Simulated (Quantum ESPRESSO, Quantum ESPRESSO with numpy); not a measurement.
# Strain and the band edges of KBr, part 2 of 2

Wanted: volume and shear deformation potentials of KBr, with elastic constants from the same runs. The cell was relaxed beforehand at this level; its volume lies 11.4 % under that of the starting entry.

Quantum ESPRESSO 7.5; DFT LDA, scalar-relativistic, plane waves, GBRV ultrasoft pseudopotentials.

So far. Step 6 (Ground state of the strained cell: uniform, -1 %): The run ends at a pressure of 0.35 GPa. Step 8 (Ground state of the strained cell: along z, +1 %): The run ends at a pressure of -0.55 GPa.

### Step 10. Ground state of the strained cell: along z, -1 %

The opposite sign, so that central differences cancel the even orders.

The cell differs from the one that the last finished run ended in (a 4.505 → 4.461 Å, b 4.505 → 4.461 Å, α 60.2 → 59.8°, β 60.2 → 59.8°, γ 59.7 → 60.3°).

File scf.in:

```
&CONTROL
  calculation = 'scf'
  prefix      = 'x'
  outdir      = './tmp'
  pseudo_dir  = './pseudo'
  tprnfor     = .true.
  tstress     = .true.
/
&SYSTEM
  ibrav       = 0
  nat         = 2
  ntyp        = 2
  ecutwfc     = 40.0
  ecutrho     = 240.0
  occupations = 'fixed'
  nbnd        = 10
/
&ELECTRONS
  conv_thr         = 1.0d-10
  mixing_beta      = 0.7
  electron_maxstep = 100
/
ATOMIC_SPECIES
 K      39.0983  K.upf
 Br     79.9040  Br.upf
CELL_PARAMETERS angstrom
     0.000000000    3.169916673    3.138217506
     3.169916673    0.000000000    3.138217506
     3.169916673    3.169916673    0.000000000
ATOMIC_POSITIONS crystal
 K      0.000000000   0.000000000   0.000000000
 Br     0.500000000   0.500000000   0.500000000
K_POINTS automatic
 4 4 4 0 0 0
```

Started as:

```bash
OMP_NUM_THREADS=1 mpirun -n 4 pw.x -nk 4 -in scf.in > scf.out
```

Log:

```text
[banner, memory and clock lines left out]
Program PWSCF v.7.5

     Message from routine setup:
     using ibrav=0 with symmetry is DISCOURAGED, use correct ibrav instead

     G-vector sticks info

     bravais-lattice index     =            0
     lattice parameter (alat)  =       8.4293  a.u.
     unit-cell volume          =     425.6036 (a.u.)^3
     number of atoms/cell      =            2
     number of atomic types    =            2
     number of electrons       =        16.00
[...]
atom    2 type  2   force =     0.00000000    0.00000000    0.00000000

     Total force =     0.000000     Total SCF correction =     0.000000

     Computing stress (Cartesian axis) and pressure

          total   stress  (Ry/bohr**3)                   (kbar)     P=       -1.26
  -0.00002058   0.00000000  -0.00000000           -3.03        0.00       -0.00
   0.00000000  -0.00002058  -0.00000000            0.00       -3.03       -0.00
  -0.00000000  -0.00000000   0.00001552           -0.00       -0.00        2.28

     XML data file, charge density, pseudopotentials, collected wavefunctions
[key lines of the parts left out:]
!    total energy              =    -103.78018498 Ry
convergence has been achieved in  12 iterations
```

Run time: 4.8 s. Hardware: 4 MPI ranks of Arm Neoverse V1, shared host; peak memory 0.31 GiB.

The run ends at a pressure of -0.13 GPa.

### Step 11. Strained cell: along z, -1 %

File bands.in:

```
&CONTROL
  verbosity = 'high'
  calculation = 'bands'
  prefix      = 'x'
  outdir      = './tmp'
  pseudo_dir  = './pseudo'
/
&SYSTEM
  nbnd = 16
  ibrav       = 0
  nat         = 2
  ntyp        = 2
  ecutwfc     = 40.0
  ecutrho     = 240.0
  occupations = 'fixed'
/
&ELECTRONS
  diago_full_acc = .true.
  diago_thr_init = 1.0d-9
  conv_thr         = 1.0d-10
  mixing_beta      = 0.7
  electron_maxstep = 100
/
ATOMIC_SPECIES
 K      39.0983  K.upf
 Br     79.9040  Br.upf
CELL_PARAMETERS angstrom
     0.000000000    3.169916673    3.138217506
     3.169916673    0.000000000    3.138217506
     3.169916673    3.169916673    0.000000000
ATOMIC_POSITIONS crystal
 K      0.000000000   0.000000000   0.000000000
 Br     0.500000000   0.500000000   0.500000000
K_POINTS crystal
 2
   0.000000000  0.000000000  0.000000000 1
   0.000000000  0.000000000  0.000000000 1
```

Started as:

```bash
OMP_NUM_THREADS=1 mpirun -n 4 pw.x -nk 4 -in bands.in > bands.out
```

Log:

```text
[banner, memory and clock lines left out]
Program PWSCF v.7.5

     Atomic positions and unit cell read from directory:
     ./tmp/x.save/

     Message from routine setup:
     using ibrav=0 with symmetry is DISCOURAGED, use correct ibrav instead

     Message from routine divide_et_impera:
     suboptimal parallelization: some nodes have no k-points

     G-vector sticks info

     bravais-lattice index     =            0
     lattice parameter (alat)  =       8.4293  a.u.
     unit-cell volume          =     425.6036 (a.u.)^3
     number of atoms/cell      =            2
[...]
Band Structure Calculation
     Davidson diagonalization with overlap

     Computing kpt #:     1  of     1 on this pool

     ethr =  1.00E-09,  avg # of iterations = 72.0

     End of band structure calculation

          k = 0.0000 0.0000 0.0000 (  1835 PWs)   bands (ev):

   -25.4381 -10.7625  -9.1207  -9.1157  -9.1157   1.7791   1.7791   1.7913
     6.1755   9.1070   9.1070   9.1765  10.0732  10.1274  13.2856  17.4982

          k = 0.0000 0.0000 0.0000 (  1835 PWs)   bands (ev):

   -25.4381 -10.7625  -9.1207  -9.1157  -9.1157   1.7791   1.7791   1.7913
     6.1755   9.1070   9.1070   9.1765  10.0732  10.1274  13.2856  17.4982

     XML data file, pseudopotentials, collected wavefunctions
```

Run time: 1.6 s. Hardware: 4 MPI ranks; peak memory 0.31 GiB.

From the highest filled level of the list; bands 1 to 8 are filled. Levels at the listed points:

```
k1  k2  k3  band 6 (eV)  band 7 (eV)  band 8 (eV)  band 9 (eV)  band 10 (eV)  band 11 (eV)
 0   0   0      -0.0122      -0.0122            0        4.384         7.316         7.316
 0   0   0      -0.0122      -0.0122            0        4.384         7.316         7.316
```

### Step 12. Ground state of the strained cell: shear along [111], +1 %

A shear along [111] gives the trigonal potential and C44.

The cell differs from the one that the last finished run ended in (a 4.461 → 4.528 Å, b 4.461 → 4.528 Å, c 4.483 → 4.528 Å, α 59.8 → 58.7°, β 59.8 → 58.7°, γ 60.3 → 58.7°).

scf.in: that of step 10 with these lines changed.

```diff
@@ -26,5 +26,5 @@
 CELL_PARAMETERS angstrom
-     0.000000000    3.169916673    3.138217506
-     3.169916673    0.000000000    3.138217506
-     3.169916673    3.169916673    0.000000000
+     0.063398333    3.201615840    3.201615840
+     3.201615840    0.063398333    3.201615840
+     3.201615840    3.201615840    0.063398333
 ATOMIC_POSITIONS crystal
```

Started as:

```bash
OMP_NUM_THREADS=1 mpirun -n 4 pw.x -nk 4 -in scf.in > scf.out
```

Log:

```text
[banner, memory and clock lines left out]
Program PWSCF v.7.5

     Message from routine setup:
     using ibrav=0 with symmetry is DISCOURAGED, use correct ibrav instead

     G-vector sticks info

     bravais-lattice index     =            0
     lattice parameter (alat)  =       8.5571  a.u.
     unit-cell volume          =     429.7746 (a.u.)^3
     number of atoms/cell      =            2
     number of atomic types    =            2
     number of electrons       =        16.00
[...]
atom    2 type  2   force =    -0.00000000    0.00000000    0.00000000

     Total force =     0.000000     Total SCF correction =     0.000000

     Computing stress (Cartesian axis) and pressure

          total   stress  (Ry/bohr**3)                   (kbar)     P=       -3.48
  -0.00002367  -0.00000716  -0.00000716           -3.48       -1.05       -1.05
  -0.00000716  -0.00002367  -0.00000716           -1.05       -3.48       -1.05
  -0.00000716  -0.00000716  -0.00002367           -1.05       -1.05       -3.48

     XML data file, charge density, pseudopotentials, collected wavefunctions
[key lines of the parts left out:]
!    total energy              =    -103.78029812 Ry
convergence has been achieved in  12 iterations
```

It took 4.7 s on 4 MPI ranks; peak memory 0.31 GiB; 18 s of CPU time.

The run ends at a pressure of -0.35 GPa.

### Step 13. Strained cell: shear along [111], +1 %

bands.in: that of step 11 with these lines changed.

```diff
@@ -27,5 +27,5 @@
 CELL_PARAMETERS angstrom
-     0.000000000    3.169916673    3.138217506
-     3.169916673    0.000000000    3.138217506
-     3.169916673    3.169916673    0.000000000
+     0.063398333    3.201615840    3.201615840
+     3.201615840    0.063398333    3.201615840
+     3.201615840    3.201615840    0.063398333
 ATOMIC_POSITIONS crystal
```

Started as:

```bash
OMP_NUM_THREADS=1 mpirun -n 4 pw.x -nk 4 -in bands.in > bands.out
```

Log:

```text
[banner, memory and clock lines left out]
Program PWSCF v.7.5

     Atomic positions and unit cell read from directory:
     ./tmp/x.save/

     Message from routine setup:
     using ibrav=0 with symmetry is DISCOURAGED, use correct ibrav instead

     Message from routine divide_et_impera:
     suboptimal parallelization: some nodes have no k-points

     G-vector sticks info

     bravais-lattice index     =            0
     lattice parameter (alat)  =       8.5571  a.u.
     unit-cell volume          =     429.7746 (a.u.)^3
     number of atoms/cell      =            2
[...]
Computing kpt #:     1  of     1 on this pool
     c_bands:  1 eigenvalues not converged

     ethr =  1.00E-09,  avg # of iterations =120.0

     End of band structure calculation

          k = 0.0000 0.0000 0.0000 (  1839 PWs)   bands (ev):

   -25.5345 -10.8241  -9.2141  -9.2110  -9.2110   1.6564   1.7326   1.7326
     6.0655   8.8865   9.1443   9.1443  10.0225  10.0225  13.1889  17.3863

          k = 0.0000 0.0000 0.0000 (  1839 PWs)   bands (ev):

   -25.5345 -10.8241  -9.2141  -9.2110  -9.2110   1.6564   1.7326   1.7326
     6.0655   8.8865   9.1443   9.1443  10.0225  10.0225  13.1889  17.3863

     XML data file, pseudopotentials, collected wavefunctions
```

Run time: 1.8 s. Hardware: 4 MPI ranks; peak memory 0.31 GiB; 6.7 s of CPU time.

From the highest filled level of the list; bands 1 to 8 are filled. Levels at the listed points:

```
k1  k2  k3  band 6 (eV)  band 7 (eV)  band 8 (eV)  band 9 (eV)  band 10 (eV)  band 11 (eV)
 0   0   0      -0.0762            0            0        4.333         7.154         7.412
 0   0   0      -0.0762            0            0        4.333         7.154         7.412
```

### Step 14. Ground state of the strained cell: shear along [111], -1 %

The same strain reversed: the difference of the two runs gives the linear term.

The cell differs from the one that the last finished run ended in (a 4.528 → 4.439 Å, b 4.528 → 4.439 Å, c 4.528 → 4.439 Å, α 58.7 → 61.3°, β 58.7 → 61.3°, γ 58.7 → 61.3°).

scf.in: that of step 12 with these lines changed.

```diff
@@ -26,5 +26,5 @@
 CELL_PARAMETERS angstrom
-     0.063398333    3.201615840    3.201615840
-     3.201615840    0.063398333    3.201615840
-     3.201615840    3.201615840    0.063398333
+    -0.063398333    3.138217506    3.138217506
+     3.138217506   -0.063398333    3.138217506
+     3.138217506    3.138217506   -0.063398333
 ATOMIC_POSITIONS crystal
```

Started as:

```bash
OMP_NUM_THREADS=1 mpirun -n 4 pw.x -nk 4 -in scf.in > scf.out
```

Log:

```text
[banner, memory and clock lines left out]
Program PWSCF v.7.5

     Message from routine setup:
     using ibrav=0 with symmetry is DISCOURAGED, use correct ibrav instead

     G-vector sticks info

     bravais-lattice index     =            0
     lattice parameter (alat)  =       8.3877  a.u.
     unit-cell volume          =     429.7728 (a.u.)^3
     number of atoms/cell      =            2
     number of atomic types    =            2
     number of electrons       =        16.00
[...]
atom    2 type  2   force =     0.00000000   -0.00000000   -0.00000000

     Total force =     0.000000     Total SCF correction =     0.000000

     Computing stress (Cartesian axis) and pressure

          total   stress  (Ry/bohr**3)                   (kbar)     P=       -3.50
  -0.00002380   0.00000627   0.00000627           -3.50        0.92        0.92
   0.00000627  -0.00002380   0.00000627            0.92       -3.50        0.92
   0.00000627   0.00000627  -0.00002380            0.92        0.92       -3.50

     XML data file, charge density, pseudopotentials, collected wavefunctions
[key lines of the parts left out:]
!    total energy              =    -103.78029704 Ry
convergence has been achieved in  11 iterations
```

Run time: 4.5 s. Hardware: 4 MPI ranks; peak memory 0.31 GiB; 18 s of CPU time.

The run ends at a pressure of -0.35 GPa.

### Step 15. Strained cell: shear along [111], -1 %

bands.in: that of step 13 with these lines changed.

```diff
@@ -27,5 +27,5 @@
 CELL_PARAMETERS angstrom
-     0.063398333    3.201615840    3.201615840
-     3.201615840    0.063398333    3.201615840
-     3.201615840    3.201615840    0.063398333
+    -0.063398333    3.138217506    3.138217506
+     3.138217506   -0.063398333    3.138217506
+     3.138217506    3.138217506   -0.063398333
 ATOMIC_POSITIONS crystal
```

Started as:

```bash
OMP_NUM_THREADS=1 mpirun -n 4 pw.x -nk 4 -in bands.in > bands.out
```

Log:

```text
[banner, memory and clock lines left out]
Program PWSCF v.7.5

     Atomic positions and unit cell read from directory:
     ./tmp/x.save/

     Message from routine setup:
     using ibrav=0 with symmetry is DISCOURAGED, use correct ibrav instead

     Message from routine divide_et_impera:
     suboptimal parallelization: some nodes have no k-points

     G-vector sticks info

     bravais-lattice index     =            0
     lattice parameter (alat)  =       8.3877  a.u.
     unit-cell volume          =     429.7728 (a.u.)^3
     number of atoms/cell      =            2
[...]
Computing kpt #:     1  of     1 on this pool
     c_bands:  1 eigenvalues not converged

     ethr =  1.00E-09,  avg # of iterations =120.0

     End of band structure calculation

          k = 0.0000 0.0000 0.0000 (  1861 PWs)   bands (ev):

   -25.5344 -10.8242  -9.2135  -9.2135  -9.2103   1.6834   1.6834   1.7545
     6.0659   8.9655   8.9655   9.2444  10.0224  10.0224  13.1893  17.3966

          k = 0.0000 0.0000 0.0000 (  1861 PWs)   bands (ev):

   -25.5344 -10.8242  -9.2135  -9.2135  -9.2103   1.6834   1.6834   1.7545
     6.0659   8.9655   8.9655   9.2444  10.0224  10.0224  13.1893  17.3966

     XML data file, pseudopotentials, collected wavefunctions
```

The job ended after 1.8 s (4 MPI ranks; peak memory 0.31 GiB).

From the highest filled level of the list; bands 1 to 8 are filled. Levels at the listed points:

```
k1  k2  k3  band 6 (eV)  band 7 (eV)  band 8 (eV)  band 9 (eV)  band 10 (eV)  band 11 (eV)
 0   0   0      -0.0712      -0.0712            0        4.311         7.211         7.211
 0   0   0      -0.0712      -0.0712            0        4.311         7.211         7.211
```

### Step 16. Deformation potentials

Levels of different cells share no zero. Differences between bands need none; single edges are taken against the potential at the nuclei and a deep semicore band.

This step: DFT LDA, scalar-relativistic, plane waves, GBRV ultrasoft pseudopotentials (Quantum ESPRESSO with numpy post-processing).

This step gave:

```
bulk modulus                            : 21.4 GPa
conduction volume potential             : -1.353 eV, from the deepest semicore band
valence volume potential                : 1.673 eV, from the deepest semicore band
C11                                     : 53.8 GPa
C12                                     : 4.7 GPa
C44                                     : 4.9 GPa
shear deformation potential b           : -0.376 eV (Bir-Pikus, valence band at Γ)
shear deformation potential d           : -1.418 eV (Bir-Pikus, valence band at Γ)
effective acoustic potentials           : 1.35, 2.49 eV, electrons and holes, as the scattering model takes them: the volume part, with a shear part where a uniaxial potential or b and d were obtained; below cubic symmetry the r.m.s. over the strain directions that were run, each counted once
volume deformation potential of the gap : -3.027 eV, dE_gap/dlnV
pressure coefficient of the gap         : 141.1 meV/GPa
```

Central differences at +-0.01; hydro per unit volume strain; trig: xy = yz = xz; mean over a degenerate set; potential at the nuclei: smooth potential under a Gaussian of 0.2 Å, mean over atoms; neither reference gives absolute potentials. Deformation, by row:

```
strain        band  point  kx (Å⁻¹)  ky (Å⁻¹)  kz (Å⁻¹)  dE/d(strain), from the electrostatic potential at the nuclei (eV)  the same from the deepest semicore band (eV)  lowest branch less the mean (eV)  highest branch less the mean (eV)
 hydro  conduction      Γ         0         0         0                                                             -2.163                                        -1.353                                 -                                  -
 hydro     valence      Γ         0         0         0                                                              0.864                                         1.673                                 0                                  0
    zz  conduction      Γ         0         0         0                                                             -2.155                                        -1.349                                 -                                  -
    zz     valence      Γ         0         0         0                                                              0.865                                         1.671                            -0.752                              0.376
  trig  conduction      Γ         0         0         0                                                              -0.02                                        -0.017                                 -                                  -
  trig     valence      Γ         0         0         0                                                              0.007                                          0.01                            -4.913                              2.457
```

One per cent more volume, by uniform scaling, moves the gap of 4.36 eV by -30 meV.

### Step 17. Results

| Property | Result |
| --- | --- |
| bulk modulus | 21.4 GPa |
| conduction volume potential | -1.353 eV, from the deepest semicore band |
| valence volume potential | 1.673 eV, from the deepest semicore band |
| C11 | 53.8 GPa |
| C12 | 4.7 GPa |
| C44 | 4.9 GPa |
| shear deformation potential b | -0.376 eV (Bir-Pikus, valence band at Γ) |
| shear deformation potential d | -1.418 eV (Bir-Pikus, valence band at Γ) |
| effective acoustic potentials | 1.35, 2.49 eV, electrons and holes, as the scattering model takes them: the volume part, with a shear part where a uniaxial potential or b and d were obtained; below cubic symmetry the r.m.s. over the strain directions that were run, each counted once |
| volume deformation potential of the gap | -3.027 eV, dE_gap/dlnV |
| pressure coefficient of the gap | 141.1 meV/GPa |

The gap changes by -3.03 eV per unit of uniform volume strain, and by 141 meV per GPa of hydrostatic pressure. Uniform shrinking of the cell opens the gap. Differences between bands need no reference. Shifts of a single edge depend on the reference, and neither one used here is absolute. Spin–orbit coupling is left out, which can shift and split bands of the heavier elements.

[Launcher and loader lines and one remark on files are left out of these logs.]

[Logs are printed without paths, hosts, clocks, repeated set-up lines and the standing remarks that a program may print on its own settings, such as how far it seeks lower states.]

[Hosts, paths, dates, database ids (printed as entryN), source tags and the programs' standing remarks are cut or masked in the printed files.]
